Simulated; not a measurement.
# Charge state 0 of V_O (site 1) in KSbO3 (R-3)

Wanted: the geometry of V_O (site 1) at charge 0 in KSbO3 (R-3), and the states that it brings. We take a cell of 40 host atoms with 1 O taken out.

Calculated with an electronic-structure code; plane-wave PAW DFT, r2SCAN; relaxation and single points of a defect supercell.

Most raw output is cut from this account.

### Step 1. The structure

The cell holds 39 atoms: 8 K, 8 Sb and 23 O. Its edges and angles: a = 10.795 Å, b = 10.795 Å, c = 6.851 Å, α = 66.8°, β = 66.8°, γ = 60.0°. It derives from KSbO3 (space group R-3). Nearest the centre at fractional (0.519, 0.417, 0.687): Sb33 at 2.00 Å, Sb3 at 2.02 Å, O19 at 2.53 Å, K21 at 2.59 Å, O6 at 2.83 Å, O18 at 2.83 Å, K2 at 2.88 Å, O37 at 2.90 Å.

As a file:

```xyz
39
Lattice="-5.3974 9.3486 0.0000 -10.7948 0.0000 0.0000 -2.6987 1.5581 6.1013" Properties=species:S:1:pos:R:3 pbc="T T T"
K    -5.3974    3.1162    5.6432
K    -5.3974    3.1162    0.4581
Sb   -8.0961    4.6743    3.0014
Sb   -2.6987    1.5581    3.0999
O    -4.3045    1.2688    1.9125
O    -6.4903    4.9636    4.1888
O    -7.5437    3.0934    1.9125
O    -3.2511    3.1390    4.1888
O    -4.3440    4.9864    1.9125
O    -6.4508    1.2460    4.1888
K   -10.7948    3.1162    5.6432
K   -10.7948    3.1162    0.4581
Sb  -13.4935    4.6743    3.0014
Sb   -8.0961    1.5581    3.0999
O    -9.7019    1.2688    1.9125
O   -11.8877    4.9636    4.1888
O   -12.9411    3.0934    1.9125
O    -8.6485    3.1390    4.1888
O    -9.7414    4.9864    1.9125
O   -11.8482    1.2460    4.1888
K    -8.0961    7.7905    5.6432
K    -8.0961    7.7905    0.4581
Sb  -10.7948    9.3486    3.0014
Sb   -5.3974    6.2324    3.0999
O    -7.0032    5.9431    1.9125
O    -9.1890    9.6378    4.1888
O   -10.2424    7.7677    1.9125
O    -5.9498    7.8133    4.1888
O    -7.0427    9.6607    1.9125
K   -13.4935    7.7905    5.6432
K   -13.4935    7.7905    0.4581
Sb  -16.1922    9.3486    3.0014
Sb  -10.7948    6.2324    3.0999
O   -12.4006    5.9431    1.9125
O   -14.5864    9.6378    4.1888
O   -15.6398    7.7677    1.9125
O   -11.3472    7.8133    4.1888
O   -12.4401    9.6607    1.9125
O   -14.5469    5.9203    4.1888
```

Screening for the image-charge correction: ε∞ = (3.46, 3.46, 2.79), ε0 = (8.47, 8.47, 6.13), computed on the host (DFPT, PBEsol).

The cell's shortest repeat is 6.9 Å.

### Step 2. Relaxation, r2SCAN

Each atom starts 0.08 Å or so off its site in a random direction. Forces are taken at the zone centre alone.

Input file q0.relax/input.yaml:

```yaml
crystal:
  lattice:
    - [-2.69870378, 4.67429206, -1.0e-08]
    - [-5.39740755, 0.0, 0.0]
    - [-2.69870378, 1.55809737, 6.10133521]
  atoms:
    - { symbol: K, position: [0.35836087, 0.35836087, 0.92491738] }
    - { symbol: K, position: [0.64163913, 0.64163913, 0.07508262] }
    - { symbol: Sb, position: [0.83602372, 0.83602372, 0.49192883] }
    - { symbol: Sb, position: [0.16397628, 0.16397628, 0.50807117] }
    - { symbol: O, position: [0.16696371, 0.55729748, 0.31345867] }
    - { symbol: O, position: [0.83303629, 0.44270252, 0.68654133] }
    - { symbol: O, position: [0.55729748, 0.96228014, 0.31345867] }
    - { symbol: O, position: [0.44270252, 0.03771986, 0.68654133] }
    - { symbol: O, position: [0.96228014, 0.16696371, 0.31345867] }
    - { symbol: O, position: [0.03771986, 0.83303629, 0.68654133] }
  supercell: [2, 2, 1]
  defects: [{ vacancy: 29 }]
basis:
  ecutwfc: 500
  xc_grid: 2
hamiltonian:
  xc: r2scan
kpoints:
  mp_grid: { grid: [1, 1, 1] }
scf:
  occupations: { method: fixed }
  max_iter: 80
output:
  forces: true
  charged_corrections: { epsilon: [3.46, 3.46, 2.79], static_epsilon: [8.47, 8.47, 6.13] }
relax:
  f_tol: 0.02
  max_steps: 80
  random_displacement: { amplitude: 0.08, seed: 6344 }
checkpoint:
  write: "../q0.relax.run"
  compress: false
  write_wavefunctions: true
  write_every: 100000
```

Command:

```
$ dft run input.yaml --threads 4 --pin off --max-ram 6594MiB --backend cpu --events-out ev --progress --plain --runs-dir out
```

Wall time 74 s (4 threads of Arm Neoverse V2, shared host); peak memory 1 GiB.

The steps of the relaxation:

| step | energy less that of the first step (eV) | largest force component (eV/Å) |
| --- | --- | --- |
| 1 | 0.0000 | 4.3171 |
| 2 | -1.0938 | 2.3173 |
| 3 | -2.3135 | 0.5111 |
| 4 | -2.2232 | 1.0805 |
| 5 | -2.3924 | 0.3580 |
| 6 | -2.4118 | 0.1752 |
| 7 | -2.4199 | 0.1082 |
| 8 | -2.4301 | 0.0659 |
| 9 | -2.4329 | 0.0368 |
| 10 | -2.4295 | 0.1361 |
| 11 | -2.4343 | 0.0248 |
| 12 | -2.4312 | 0.0599 |
| 13 | -2.4346 | 0.0155 |

Relaxation steps 4, 10, 12 were tried and not accepted.

The atoms that moved most (Å, from the sites as typed, ahead of the random displacement, the mean shift of all atoms taken out):

| atom | dx | dy | dz | length |
| --- | --- | --- | --- | --- |
| Sb3 | 0.132 | -0.120 | -0.288 | 0.339 |
| O25 | 0.161 | -0.079 | -0.195 | 0.265 |
| Sb33 | 0.087 | 0.002 | 0.236 | 0.252 |
| O16 | -0.117 | -0.024 | 0.206 | 0.238 |
| O7 | 0.139 | -0.144 | -0.109 | 0.228 |
| O19 | 0.187 | 0.026 | -0.119 | 0.223 |
| O34 | 0.136 | -0.036 | 0.169 | 0.220 |
| O6 | -0.160 | 0.120 | -0.081 | 0.216 |

The relaxed structure:

```xyz
39
Lattice="-5.3974 9.3486 0.0000 -10.7948 0.0000 0.0000 -2.6987 1.5581 6.1013" Properties=species:S:1:pos:R:3 pbc="T T T"
K    -5.4231    3.1559    5.6348
K    -5.2672    3.1425    0.4370
Sb   -7.9598    4.5511    2.7197
Sb   -2.7464    1.5623    3.1093
O    -4.3450    1.2813    1.9197
O    -6.6465    5.0803    4.1134
O    -7.4010    2.9455    1.8094
O    -3.3359    3.1177    4.2000
O    -4.2429    5.0434    1.9101
O    -6.4707    1.3054    4.1728
K   -10.7486    3.0154    5.6467
K   -10.8413    3.1183    0.5151
Sb  -13.4611    4.6745    3.1039
Sb   -8.1108    1.5055    3.0948
O    -9.7216    1.2987    1.9272
O   -12.0011    4.9358    4.4007
O   -12.9503    3.1021    1.9651
O    -8.6550    3.2051    4.0406
O    -9.5507    5.0087    1.7996
O   -11.8932    1.2349    4.2001
K    -8.0899    7.8397    5.5837
K    -8.1596    7.7917    0.4839
Sb  -10.8249    9.3391    3.0198
Sb   -5.3621    6.2702    3.0483
O    -6.8380    5.8607    1.7240
O    -9.2156    9.6373    4.1974
O   -10.2432    7.7790    1.9906
O    -6.0088    7.8145    4.1263
O    -7.0730    9.6786    1.9045
K   -13.4960    7.7607    5.7331
K   -13.4299    7.6443    0.5304
Sb  -16.2302    9.3802    2.9966
Sb  -10.7033    6.2308    3.3422
O   -12.2606    5.9032    2.0873
O   -14.6362    9.6528    4.2169
O   -15.6150    7.8189    1.8989
O   -11.4164    7.9110    4.2727
O   -12.5013    9.5761    1.9489
O   -14.6331    5.9047    4.2495
```

The largest force component ends at 0.0155 eV/Å, within the tolerance of 0.02 eV/Å. The energy fell by 2.43 eV, counted from the randomly displaced start.

Neighbours of the ideal centre at the end:

| atom | distance (Å) |
| --- | --- |
| Sb33 | 1.797 |
| Sb3 | 2.334 |
| O19 | 2.588 |
| K21 | 2.599 |
| O6 | 2.641 |
| O18 | 2.764 |
| K2 | 2.900 |
| O37 | 3.018 |
| O16 | 3.024 |

### Step 3. Single point

Defect states can disperse in a cell of this size, so the energy is taken again at a 2×2×2 shifted mesh, on the relaxed structure. This run also reports how far each state near the gap is spread.

The sampling is now a 2×2×2 shifted mesh.

Input file q0.point/input.yaml:

```yaml
crystal:
  checkpoint: "../q0.relax.run"
  host: checkpoint
basis:
  ecutwfc: 500
  xc_grid: 2
hamiltonian:
  xc: r2scan
kpoints:
  mp_grid: { grid: [2, 2, 2], shift: [0.5, 0.5, 0.5] }
scf:
  occupations: { method: fermi_dirac, width: 0.01 }
  max_iter: 80
output:
  forces: true
  eigenvalues: true
  charged_corrections:
    epsilon: [3.46, 3.46, 2.79]
    static_epsilon: [8.47, 8.47, 6.13]
    defect_position: [0.518517, 0.416566, 0.68707]
  eigenstates: { localisation: true }
  populations: true
  band_densities: [{ bands: [v1, v1] }, { bands: [c1, c1] }]
  write_density: true
  write_potential: true
  volumetric_format: npy
checkpoint:
  read: "../q0.relax.run"
  write: "../q0.point.run"
  compress: false
  write_wavefunctions: false
  write_every: 100000
```

The job ended after 57 s (4 threads; peak memory 3.1 GiB; 3.6 min of CPU time).

Under r2SCAN at a 2×2×2 shifted mesh the largest force component on this structure is 0.40 eV/Å, so it isn't at rest in these settings.

From eigenstates.tsv, first k-point; energies on the run's zero. The participation number counts the atoms that a state is spread over, of 39; bands count from 0.

| spin | band | energy (eV) | occupation | participation | largest share on | share |
| --- | --- | --- | --- | --- | --- | --- |
| both | 159 | 4.931 | 2.00 | 12.2 | O19 | 0.19 |
| both | 160 | 4.960 | 2.00 | 14.1 | O27 | 0.13 |
| both | 161 | 5.046 | 2.00 | 6.0 | O16 | 0.36 |
| both | 162 | 5.134 | 2.00 | 5.6 | O27 | 0.31 |
| both | 163 | 5.207 | 2.00 | 5.3 | O27 | 0.36 |
| both | 164 | 6.759 | 2.00 | 6.1 | Sb33 | 0.29 |
| both | 165 | 8.928 | 0.00 | 18.7 | Sb3 | 0.14 |
| both | 166 | 9.768 | 0.00 | 20.6 | Sb3 | 0.14 |
| both | 167 | 10.459 | 0.00 | 19.6 | Sb24 | 0.13 |
| both | 168 | 10.584 | 0.00 | 26.6 | Sb14 | 0.07 |
| both | 169 | 11.079 | 0.00 | 23.8 | Sb32 | 0.08 |

Under r2SCAN at the first k-point of a 2×2×2 shifted mesh, the highest filled state is spread over 6 of 39 atoms, and the lowest empty one, 2.17 eV above it, is spread over 19 of 39 atoms.

Löwdin populations of the atoms near the centre, and their excess over far atoms of the same element, which can also hold differences between inequivalent host sites (the log counts sites from 0):

| atom | distance from the centre (Å) | electrons | excess |
| --- | --- | --- | --- |
| Sb33 | 1.80 | 13.467 | 0.764 |
| Sb3 | 2.33 | 12.782 | 0.079 |
| O19 | 2.59 | 6.947 | -0.004 |
| K21 | 2.60 | 8.189 | 0.014 |
| O6 | 2.64 | 6.928 | -0.024 |
| O18 | 2.76 | 6.942 | -0.009 |
| K2 | 2.90 | 8.177 | 0.002 |
| O37 | 3.02 | 6.969 | 0.018 |

Smooth density of the highest filled band in the ac plane at fractional y = 0.417, through the centre, with atoms of Sb and O within 0.45 Å of it.

Ten steps, logarithmic in the rise over the least value, from '_' (0.00 Å⁻³) to '@' (0.10 Å⁻³), each cell a mean:
```
______________________..::------::::..______________________
____________________..::--========--::______________________
____________________..--==++******++==..__..____....________
____________________..--==++**######**--..----....::..__....
----::..____________..--==**##%%%%%%%%**::--==--..::::__::==
##**++::..____________::++**##%%@@@@@@##==::====..::::..::**
**++++--..____________::==**##%%@@@@@@@@**::::--....::....==
::::::::..____________..==**##%%%%@@@@@@##==..::..__....__..
______....____________..::==****##%%%%%%**--..::::__..::::..
..__________________..::::::====++******++::--==--__..::--::
..____________________::--....::::--====::::**##++__......::
____________....______..::....________..__::**##**..--::..__
____________..::..________......__________..==++--======::..
______________......______......____________....--++++==--..
__________________________........______________::======::..
____________________________........____________..::----::..
____________________________......________________..::::....
________________________..........____________________..____
______________________....::::::....________________________
```
Columns run along a (10.8 Å), rows up along c (6.9 Å). Atoms in or near the plane, at fractional coordinates: Sb at (0.41, 0.45), O at (0.03, 0.68), Sb at (0.92, 0.49).

Smooth density of the lowest empty band in the ac plane at fractional y = 0.417, through the centre, with atoms of Sb and O within 0.45 Å of it.

Ten steps, logarithmic in the rise over the least value, from '_' (-0.03 Å⁻³) to '@' (0.16 Å⁻³), each cell a mean:
```
****************++++++******************++++++++++++++++++++
****************************************++++++++++++++++++**
++**************************************++++++++************
++++**********++************************++++++++************
************++++**************************++**++************
**##********++********######**************++**++++**********
**####******++******##%%%%%%##**************++++++**********
********************##%%@@@@@@##************++++************
******++************%%%%%%@@@@%%##**********++++******++****
****++++****++++****##**::##@@@@##********++++++******++++**
******++****++**********__==%%@@##******++++******++****++**
**********++++**************%%%%##******++++****************
************++************######**********++****************
******************************************++++**************
****************************************++++++++************
++**************************************++++++++++******++++
++++************************************++++++++++++++++++++
++************++++**********************++++++++++++++++++++
**************++++++++******************++++++++++++++++++++
```
Columns run along a (10.8 Å), rows up along c (6.9 Å). Atoms in or near the plane, at fractional coordinates: Sb at (0.41, 0.45), O at (0.03, 0.68), Sb at (0.92, 0.49).

Valence density in the ac plane at fractional y = 0.417, through the centre, with atoms of Sb and O within 0.45 Å of it. It is the smooth field of the valence electrons, not physical close to the nuclei.

Values in e/Å³, 10 rows by 16 columns, each cell a mean:
```
 0  0  0  0  0  0  0  0  0  0  0  0  0  0  0  0
 0  0  0  0  0  0  0  0  0  0  0  0  0  0  0  0
 4  1  0  0  0  0  0  0  0  0  0  0  0  0  0  2
 4  2  0  0  0  0  0  0  0  0  0  0  0  1  1  1
 1  0  0  0  0  1  4  1  0  0  0  0  0  1 10  5
 0  0  0  0  1  1 12  7  0  0  0  0  1  1  6  6
 0  0  0  0  2  1  1  2  0  0  0  0  1  1  0  0
 0  0  0  0  1  1  0  0  0  0  0  0  0  0  0  0
 0  0  0  0  0  0  0  0  0  0  0  0  0  0  0  0
 0  0  0  0  0  0  0  0  0  0  0  0  1  1  0  0
```
Columns run along a (10.8 Å), rows up along c (6.9 Å). Atoms in or near the plane, at fractional coordinates: Sb at (0.41, 0.45), O at (0.03, 0.68), Sb at (0.92, 0.49).

### Step 4. A variation

The first relaxation is repeated from another random start, with a change in its input.

Input file q0.try0/input.yaml:

```yaml
crystal:
  lattice:
    - [-2.69870378, 4.67429206, -1.0e-08]
    - [-5.39740755, 0.0, 0.0]
    - [-2.69870378, 1.55809737, 6.10133521]
  atoms:
    - { symbol: K, position: [0.35836087, 0.35836087, 0.92491738] }
    - { symbol: K, position: [0.64163913, 0.64163913, 0.07508262] }
    - { symbol: Sb, position: [0.83602372, 0.83602372, 0.49192883] }
    - { symbol: Sb, position: [0.16397628, 0.16397628, 0.50807117] }
    - { symbol: O, position: [0.16696371, 0.55729748, 0.31345867] }
    - { symbol: O, position: [0.83303629, 0.44270252, 0.68654133] }
    - { symbol: O, position: [0.55729748, 0.96228014, 0.31345867] }
    - { symbol: O, position: [0.44270252, 0.03771986, 0.68654133] }
    - { symbol: O, position: [0.96228014, 0.16696371, 0.31345867] }
    - { symbol: O, position: [0.03771986, 0.83303629, 0.68654133] }
  supercell: [2, 2, 1]
  defects: [{ vacancy: 29 }]
basis:
  ecutwfc: 500
  xc_grid: 2
hamiltonian:
  xc: r2scan
kpoints:
  mp_grid: { grid: [1, 1, 1] }
scf:
  occupations: { method: fermi_dirac, width: 0.3 }
  max_iter: 80
output:
  forces: true
  charged_corrections:
    epsilon: [3.46, 3.46, 2.79]
    static_epsilon: [8.47, 8.47, 6.13]
    defect_position: [0.518517, 0.416566, 0.68707]
relax:
  f_tol: 0.02
  max_steps: 40
  random_displacement: { amplitude: 0.08, seed: 6443 }
```

Wall time 83 s (4 threads); peak memory 1 GiB; 5.3 min of CPU time.

The run converged with other settings, drawn as a test and not checked for convergence; the results below rest on the first set.

What was changed: wide smearing.

Its energy stands 0.028 eV below that of the sound run, in free energy, which holds the smearing's entropy term.

From the caveats of place-levels on the r2SCAN run of this state at a 2×2×2 shifted mesh, each cut to its opening words:

- charge 0: its alignment with the host at atomic sites is doubtful: the mean over the far sites moves by -0.0882 eV from their farther parts to their nearer, more than [...]
- charge 0: the far atoms show a dipole or second moment of the defect's charge, for which the correction takes or leaves out 0.113 eV: further moments aren't read, and [...]
- charge 0: its displacements don't fall off away from the defect: farther atoms stand 0.097 Å off the host's places

### Step 5. Summary of results

| Item | Value |
| --- | --- |
| charge | 0 |
| total moment | none, the run has no spin polarisation |
| energy gained in the first finished relaxation of this state as set up | 2.43 eV, from the randomly displaced start |
| largest displacement from the ideal sites | 0.34 Å |
| atoms nearest to the centre | Sb 1.80, Sb 2.33, O 2.59, K 2.60, O 2.64, O 2.76 Å |
| highest filled state at the first k-point | spread over 6 of 39 atoms |
| lowest empty state at the first k-point | 2.17 eV above it, spread over 19 of 39 atoms |

**Reading.** At charge 0 the cell relaxes by 2.43 eV from its start (a figure that depends in part on that start) in its first finished relaxation; after the last one (r2SCAN) atoms stand up to 0.34 Å from the ideal sites; at the first k-point the highest filled state is spread over 6 of 39 atoms and the lowest empty one lies 2.17 eV above it. place-levels (r2SCAN) holds charge 0 at 0 μB, and puts (+1/0) at 2.01 eV (no change of the lowest state) and (0/−1) at 3.63 eV above the valence top, with a gap of 3.59 eV. The energy fell by 2.435 eV from the randomly displaced start; against the sites as typed, Sb3 ends farthest off, by 0.34 Å, once the mean shift is taken out. What this leaves open: the images are only 6.9 Å apart; r2SCAN makes the gap too small and tends to spread out bound carriers; spin–orbit coupling, which can matter with heavy atoms, is left out; force components of up to 0.40 eV/Å remain in a run at the final settings.

[Logs are printed without paths, hosts, clocks, repeated set-up lines and the standing remarks that a program may print on its own settings, such as how far it seeks lower states.]

[Hosts, paths, dates, database ids (printed as entryN), source tags and the programs' standing remarks are cut or masked in the printed files.]

[A defect's name tells the site on which it was built; relaxed atoms can leave that site.]

[For some hosts the program warned that the k-mesh of the response run may be too coarse for force constants and the static dielectric constant; such warnings are not shown here.]
